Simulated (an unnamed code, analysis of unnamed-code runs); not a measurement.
# SrAl2S4 (Cccm), nudged elastic band: H turning about S (q = +1), part 2 of 4

Wanted: path and barrier of a jump of H in SrAl2S4 (Cccm) at charge +1. The case: H turning about S, in a cell of 56 host atoms with 1 H put in.

unnamed code; plane-wave PAW DFT, PBEsol; nudged elastic band between two relaxed defect structures at fixed charge in a uniform background.

So far: Set-up; Relaxation of the start point, charge +1.

## (3) Relaxation of the end point, charge +1

Level of this step: plane-wave PAW DFT, PBEsol; relaxation of all atoms of a defect supercell at fixed charge in a uniform background (unnamed code).

The end point is relaxed in the same cell and settings, so that the two energies compare. Atoms more than 3.2 Å from the middle of the hop start where the first relaxation left them, the nearer ones on or close to their ideal places, with small random displacements.

qp1.end/input.yaml reads:

```yaml
crystal:
  lattice:
    - [0.0, 10.36681709, 10.41477452]
    - [5.91708563, 0.0, 10.41477452]
    - [5.91708563, 10.36681709, 0.0]
  atoms:
    - { symbol: Sr, position: [0.37455858, 0.87645441, 0.12541159] }
    - { symbol: Sr, position: [0.37500784, 0.88121606, 0.62115706] }
[... 3 atom lines left out ...]
    - { symbol: Sr, position: [0.125, 0.625, 0.875] }
[... 1 atom line left out ...]
    - { symbol: Sr, position: [0.63717133, 0.10881297, 0.86858971] }
[... 3 atom lines left out ...]
    - { symbol: Al, position: [0.61860939, 0.38139061, 0.61981368] }
[... 1 atom line left out ...]
    - { symbol: Al, position: [0.38139061, 0.61860939, 0.88018632] }
[... 10 atom lines left out ...]
    - { symbol: S, position: [0.32560249, 0.67515317, 0.08788882] }
    - { symbol: S, position: [0.3244508, 0.67193651, 0.59376464] }
[... 3 atom lines left out ...]
    - { symbol: S, position: [0.17636385, 0.82363615, 0.90893283] }
[... 1 atom line left out ...]
    - { symbol: S, position: [0.67281755, 0.32442533, 0.90837892] }
[... 15 atom lines left out ...]
    - { symbol: S, position: [0.58256904, 0.58256904, 0.66743096] }
    - { symbol: S, position: [0.08256904, 0.58256904, 0.16743096] }
[... 4 atom lines left out ...]
    - { symbol: S, position: [0.41743096, 0.41743096, 0.83256904] }
[... 2 atom lines left out ...]
    - { symbol: H, position: [0.288214, 0.48183, 0.961786] }
total_charge: 1
basis:
  ecutwfc: 420
  xc_grid: 2
hamiltonian:
  xc: pbesol
kpoints:
  mp_grid: { grid: [1, 1, 1], shift: [0.25, 0.25, 0.25] }
scf:
  occupations: { method: fixed }
  max_iter: 100
output:
  forces: true
relax:
  f_tol: 0.02
  max_steps: 70
  random_displacement: { amplitude: 0.01, seed: 461 }
```

On the command line:

```console
> dft run input.yaml --threads 4 --pin off --max-ram 7536MiB --backend cpu --events-out ev --progress --plain --runs-dir out
```

Numbers of over 12 decimals in the logs are rounded to 6 here.

The program printed:

```text
[...]
Crystal: 57 atoms, lattice volume = 1277.713 Å³
Basis set: ecut = 420 eV, 24919 PW (Γ), exchange–correlation on 200×162×160 points (8 copies of the dense FFT grid, shifted against one another)
Bands: 217, of which v1, the nominal top of the filled ones, is band 160 counted from 1 (159 counted from 0)
Symmetry: 1 space group operations
k-points: 1
[...]
SCF iter   1: F=—  HF=-64749.485470 eV  |F-HF|=—  |Δ(HF+E_count)|=         —  Δρ=3.94e-3  dr2=4.37e-1  ethr=1.77e-3  ⟨swp⟩=9.0  Hψ=770  notcnv=0  defer=55
[...]
SCF iter   6: F=-64749.354914 eV  HF=-64749.354909 eV  |F-HF|=4.77e-6  |Δ(HF+E_count)|=   8.81e-6  Δρ=1.43e-5  dr2=5.37e-6  ethr=3.12e-9  ⟨swp⟩=5.0  Hψ=744  notcnv=0
SCF 1 converged in 6 iterations: F = -64749.354914 eV  dr2 = 5.37e-6
[...]
--- Relaxed structure (28 steps of the walk, 24 accepted, 0 SCFs on fresh bases) ---
  F+E_penalty+E_count = -64750.37799023 eV   max|allowed force component| = 1.314e-2 eV/Å
  atoms:
    - { symbol: Sr, position: [0.371669, 0.877056, 0.129588] }
    - { symbol: Sr, position: [0.373647, 0.879659, 0.622766] }
    [... 3 atoms left out ...]
    - { symbol: Sr, position: [0.092805, 0.651816, 0.894519] }
    [... 1 atom left out ...]
    - { symbol: Sr, position: [0.637016, 0.106763, 0.873381] }
    [... 3 atoms left out ...]
    - { symbol: Al, position: [0.636528, 0.378414, 0.609934] }
    [... 1 atom left out ...]
    - { symbol: Al, position: [0.377790, 0.636988, 0.879815] }
    [... 10 atoms left out ...]
    - { symbol: S, position: [0.322412, 0.678221, 0.091947] }
    [... 4 atoms left out ...]
    - { symbol: S, position: [0.171963, 0.828121, 0.911127] }
    [... 17 atoms left out ...]
    - { symbol: S, position: [0.583530, 0.585655, 0.667582] }
    - { symbol: S, position: [0.083647, 0.584054, 0.167597] }
    [... 4 atoms left out ...]
    - { symbol: S, position: [0.438206, 0.406299, 0.841375] }
    [... 2 atoms left out ...]
    - { symbol: H, position: [0.367619, 0.403055, 0.804985] }
[key lines of the parts left out:]
SCF converged after 6 iterations
Free energy (F): -64750.377990 eV
Fermi energy:    4.395845 eV
```

Elapsed: 3.2 min, on 4 threads of Arm Neoverse V2, shared host; peak memory 1.7 GiB.

Step by step (22 of 28):

```
step  energy less that of the first step (eV)  largest force component (eV/Å)
   1                                   0.0000                          1.9031
   2                                  -0.5211                          0.8146
   4                                  -0.5781                          0.6143
   5                                  -0.6886                          0.1160
   6                                  -0.6916                          0.0933
   7                                  -0.6940                          0.0424
   9                                  -0.6954                          0.0403
  10                                  -0.6946                          0.2188
  11                                  -0.6979                          0.0997
  13                                  -0.7006                          0.2817
  14                                  -0.7293                          0.3207
  15                                  -0.7644                          0.5804
  16                                  -0.8205                          0.1996
  18                                  -0.9367                          0.3519
  19                                  -0.9879                          0.2265
  20                                  -1.0105                          0.1659
  22                                  -1.0105                          0.1661
  23                                  -1.0103                          0.1432
  24                                  -1.0195                          0.0764
  25                                  -1.0212                          0.0588
  27                                  -1.0227                          0.0130
  28                                  -1.0231                          0.0131
```

Relaxation steps 4, 10, 21, 23 were tried and not accepted.

The atoms that moved most (Å, from the sites as typed, ahead of the random displacement):

```
atom      dx      dy      dz  length
 H57  -1.393  -0.801   0.007   1.607
 S54  -0.013   0.308   0.101   0.324
 Sr6   0.275  -0.131  -0.055   0.309
Al12  -0.076   0.084   0.156   0.193
Al14   0.107  -0.040   0.154   0.192
 S38   0.003   0.028   0.080   0.085
 S31   0.042   0.010  -0.053   0.068
 S33   0.022   0.024  -0.048   0.058
```

Neighbours of H57 at the end:

```
atom  distance (Å)
 S54         1.370
 Sr6         2.787
 S38         2.858
Al12         2.958
 S52         3.015
Al18         3.155
Al14         3.252
Al21         3.441
 S49         3.487
```

This step gave:

| Property | Result |
| --- | --- |
| free energy | -64750.3780 eV |
| r.m.s. move of the farther half of the atoms | 0.03379 Å |
| largest move from the ideal geometry of this structure, a common shift of the far atoms taken out | 1.628 Å |

The relaxation gained 1.023 eV and ended with a largest force component of 0.013 eV/Å. The end lies 0.029 eV above the start.

(Continued in part 3 of 4.)

[Logs are printed without paths, hosts, clocks, repeated set-up lines and the standing remarks that a program may print on its own settings, such as how far it seeks lower states.]

[Hosts, paths, dates, database ids (printed as entryN), source tags and the programs' standing remarks are cut or masked in the printed files.]
